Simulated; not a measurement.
# Cost against accuracy in the optics of KBr, part 2 of 2

Settings are changed, step by step, from a base run on KBr.

DFT, PBE, plane-wave PAW, default files, scalar-relativistic, independent-particle optical response without local fields.

So far. Step 3 (Spin-orbit coupling): ε∞ hardly moves (2.823 to 2.826), the least direct gap goes from 4.44 to 4.27 eV, the onset goes from 4.44 to 4.27 eV and the main peak, at 9.24 eV before, now lies at 7.08 eV (another peak of like height takes the lead), at 2.9 times the base run's time.

### 6. Line width, 0.3 eV (continued)

The Im ε has structure finer than the step of the table below, so its rows give means over 1 eV, whole bins alone (the curve runs from 0 to 29.3 eV). Peaks (eV: height): base run 7.1: 4.82, 9.2: 4.86, 14.9: 2.03, 20.8: 2.22, 22.2: 1.80; line width, 0.3 eV 7.1: 4.64, 9.3: 4.53, 14.8: 1.86, 20.8: 2.10.

The runs together. Im ε against photon energy; means over each step:

| photon energy (eV) | base run | line width, 0.3 eV |
| --- | --- | --- |
| 3 | 0 | 0 |
| 4 | 0.0243 | 0.0358 |
| 5 | 0.579 | 0.573 |
| 6 | 1.48 | 1.53 |
| 7 | 4.21 | 4.12 |
| 8 | 2.56 | 2.62 |
| 9 | 3.67 | 3.62 |
| 10 | 3.10 | 3.11 |
| 11 | 1.08 | 1.12 |
| 12 | 0.902 | 0.887 |
| 13 | 0.594 | 0.595 |
| 14 | 0.825 | 0.829 |
| 15 | 1.56 | 1.55 |
| 16 | 0.609 | 0.613 |
| 17 | 0.373 | 0.389 |
| 18 | 0.954 | 0.939 |
| 19 | 0.787 | 0.796 |
| 20 | 1.18 | 1.20 |
| 21 | 1.79 | 1.76 |
| 22 | 1.38 | 1.36 |
| 23 | 0.830 | 0.847 |
| 24 | 0.352 | 0.361 |
| 25 | 0.347 | 0.344 |
| 26 | 0.267 | 0.271 |
| 27 | 0.115 | 0.116 |
| 28 | 0.113 | 0.117 |

ε∞ stays at 2.82, the least direct gap stays at 4.44 eV, the onset stays at 4.44 eV and the main peak, at 9.24 eV before, now lies at 7.09 eV (another peak of like height takes the lead), in 62 % of the base run's time.

### 7. Line shape, Methfessel-Paxton

The input, input.yaml:

```yaml
crystal:
  lattice:
    - [0.0, 3.3, 3.3]
    - [3.3, 0.0, 3.3]
    - [3.3, 3.3, 0.0]
  atoms:
    - { symbol: Br, position: [0.5, 0.5, 0.5] }
    - { symbol: K, position: [0.0, 0.0, 0.0] }
kpoints:
  mp_grid: { grid: [6, 6, 6] }
scf:
  occupations: { method: fixed }
hamiltonian:
  xc: pbe
  pseudopotentials: { kind: paw }
output:
  optics:
    e_range: [0, 40]
    de: 0.05
    sigma: 0.1
    scheme: methfessel_paxton
    nscf_kmesh: { grid: [8, 8, 8] }
    bands: auto
```

Command:

```sh
> dft run input.yaml --threads 2 --pin off --max-ram 5120MiB --backend cpu --events-out ev --progress --plain --runs-dir out
```

Numbers of over 12 decimals in the logs are rounded to 6 here.

What it wrote:

```text
[...]
Crystal: 2 atoms, lattice volume = 71.874 Å³
Basis set: ecut = 420 eV, 1411 PW (Γ)
Bands: 12, of which v1, the nominal top of the filled ones, is band 8 counted from 1 (7 counted from 0)
[...]
k-points: 16 of 216
[...]
SCF 1 converged in 10 iterations: F = -4324.496606 eV  dr2 = 4.06e-15
[...]
SCF converged after 10 iterations
Free energy (F): -4324.496606 eV
[...]
Fermi energy:    1.069191 eV
[...]
(head of the table of spectra)
# eps_inf(xx yy zz) = 2.822432 2.822432 2.822432
# eps_inf_bands = all
# eps_inf_summed_bands(xx yy zz) = 2.816248 2.816248 2.816248
# eps_inf_completed(xx yy zz) = 2.822432 2.822432 2.822432
# k_sum = mesh_cells
# eps2_relative_error = 0.0007
# eps_inf_relative_error = 0.0038
# f_sum_n_eff(xx yy zz) = 13.410687 13.410687 13.410687 of n_electrons = 16.000000
# f_sum_n_eff_momentum_only(xx yy zz) = 14.002980 14.002980 14.002980
# n_bands = 44
# n_bands_set_by = photon_energy
# valid_up_to_ev = 32.146581
# evaluated_top_ev = 63.600000
# all_electron_strengths = true
# band_completion = completed
# lanczos_steps = 6
# wanted_up_to_ev = 24.600000
# change_inside_cells = 0.0001 (estimated)
```

Elapsed: 9.2 s, on 2 threads of Intel Xeon Platinum 8375C at 2.90GHz (Ice Lake), shared host; peak memory 0.68 GiB; 18 s of CPU time.

This step gave:

- electronic dielectric constant ε∞, mean over x, y and z (by symmetry where fewer were run): 2.822
- absorption onset, first axis (α over 10⁴ cm⁻¹, or the direct gap if that lies higher): 4.438 eV
- main peak of Im epsilon, first axis: 9.260 eV
- centre of weight of the strongest loss peak in the window: 24.22 eV
- bands summed: 44
- spectra valid up to: 32.15 eV
- program's estimate of the k-sum error in Im epsilon: 0.07 %
- electrons in the f-sum: 13.41

The runs together. The Im ε by photon energy; read off at these points:

| photon energy (eV) | base run | line shape, Methfessel-Paxton |
| --- | --- | --- |
| 4.0 | 1.5e-4 | 0 |
| 5.0 | 0.606 | 0.610 |
| 6.0 | 1.19 | 1.10 |
| 7.0 | 4.80 | 5.15 |
| 8.0 | 2.49 | 2.56 |
| 9.0 | 4.05 | 3.94 |
| 9.2 | 4.86 | 5.23 |
| 9.3 | 4.81 | 5.31 |
| 10.0 | 3.24 | 3.30 |
| 11.0 | 1.00 | 1.08 |
| 12.0 | 0.914 | 0.922 |
| 13.0 | 0.579 | 0.585 |
| 14.0 | 0.472 | 0.124 |
| 15.0 | 1.92 | 2.23 |
| 16.0 | 0.659 | 0.661 |
| 17.0 | 0.294 | 0.273 |
| 18.0 | 1.01 | 1.03 |
| 19.0 | 0.812 | 0.856 |
| 20.0 | 1.17 | 1.17 |
| 20.8 | 2.22 | 2.32 |
| 21.0 | 1.95 | 1.93 |
| 22.0 | 1.55 | 1.61 |
| 22.2 | 1.80 | 1.83 |
| 23.0 | 0.828 | 0.865 |
| 24.0 | 0.308 | 0.301 |
| 25.0 | 0.301 | 0.236 |
| 26.0 | 0.205 | 0.191 |
| 27.0 | 0.114 | 0.116 |
| 28.0 | 0.0966 | 0.0927 |
| 29.0 | 0.229 | 0.222 |

ε∞ stays at 2.82, the least direct gap stays at 4.44 eV, the onset stays at 4.44 eV and the main peak goes from 9.24 to 9.26 eV, at about the same cost.

### 8. Cost and result

Missteps, static runs and runs along another axis are left out of this table.

Times are for 2 threads of Intel Xeon Platinum 8375C at 2.90GHz (Ice Lake), shared host. The series side by side:

| no. | run | main peak of Im epsilon, first axis (eV) | electronic dielectric constant ε∞, mean over x, y and z (by symmetry where fewer were run) | absorption onset, first axis (α over 10⁴ cm⁻¹, or the direct gap if that lies higher) (eV) | time | memory (GiB) |
| --- | --- | --- | --- | --- | --- | --- |
| 1 | spectrum | 9.237 | 2.823 | 4.435 | 11 s | 0.58 |
| 2 | spin-orbit coupling | 7.082 | 2.826 | 4.275 | 32 s | 1.0 |
| 3 | functional LDA | 6.740 | 2.954 | 4.031 | 9 s | 0.6 |
| 4 | line width, 0.3 eV | 7.088 | 2.824 | 4.435 | 6.9 s | 0.56 |
| 5 | line shape, Methfessel-Paxton | 9.260 | 2.822 | 4.438 | 9.2 s | 0.68 |

### 9. What came out

```
electronic dielectric constant ε∞, mean over x, y and z (by symmetry where fewer were run) (independent particles) : 2.82
absorption onset, first axis (α over 10⁴ cm⁻¹, or the direct gap if that lies higher)                              : 4.44 eV
main peak of Im epsilon, first axis                                                                                : 9.24 eV
centre of weight of the strongest loss peak in the window, first axis                                              : 24.2 eV
```

What this shows: ε∞, missteps apart, moves most in “functional LDA” (+5 %). It changes by under 1 % in “spin-orbit coupling”, “line width, 0.3 eV” and “line shape, Methfessel-Paxton”. Lines 0.2 eV wide carry a tail of absorption under the direct gap, past the threshold already at 4.38 eV. Excitons and phonon-assisted transitions are missing, and so are local fields; PBE gaps are as a rule too small, which pulls the onset down and ε∞ up. In the base run ε includes the program's bounded estimate of what the bands above those summed add.

[Logs are printed without paths, hosts, clocks, repeated set-up lines and the standing remarks that a program may print on its own settings, such as how far it seeks lower states.]

[Hosts, paths, dates, database ids (printed as entryN), source tags and the programs' standing remarks are cut or masked in the printed files.]
